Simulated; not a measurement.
# Calculated records

### I-4 (COD entry) Al2CdS4, size series (56 atoms): support functions against a reference

The cell holds 56 atoms: 16 Al, 8 Cd and 32 S. Cell: a = 11.128 Å, b = 11.128 Å, c = 10.320 Å, α = 90.0°, β = 90.0°, γ = 90.0°. It derives from Al2CdS4 (I-4, COD entry), repeated 2×2×1. I-4 (COD entry) Al2CdS4 (cell 5.564, 5.564, 10.32, 90, 90, 90), 2 x 2 x 1 conventional cells; every coordinate displaced by a Gaussian of 0.08 A.

- method: Kohn-Sham DFT, PBE, PAW (set soft_2), plane waves (and 3 further levels or steps)
- program: unnamed code
- settings of one run: cutoff 420 eV, 1×1×1 k-mesh, Gaussian occupations, smearing width 0.05 eV, threads 4, repeats 1×1×1, PAW set soft 2
- cost: 11 runs, 12 min in all on 4 threads of Intel Xeon Platinum 8488C (Sapphire Rapids), shared host (the runs of this entry)
- notes: One k-point samples the zone, so gaps and level spacings can miss the band edges.
- free energy per atom: -1849.0470 eV/atom
- density: 3.063 g/cm³
- pressure: 0.8869 GPa
- r.m.s. force component: 1.165 eV/Å
- spacing of highest filled and lowest empty level: 2.131 eV
- wall time of the 11 DFT runs: 12 min

Against plane waves at 750 eV, the forces differ by 0.21 meV/Å (0.018 %) with support functions medium, and by 0.042 meV/Å in the closest run (support functions high). At 56 atoms the fastest of the runs at a preset level, support functions low, takes 4.0 times the time of plane waves, in 9 SCF cycles against 7.

[Hosts, paths, dates, database ids (printed as entryN), source tags and the programs' standing remarks are cut or masked in the printed files.]
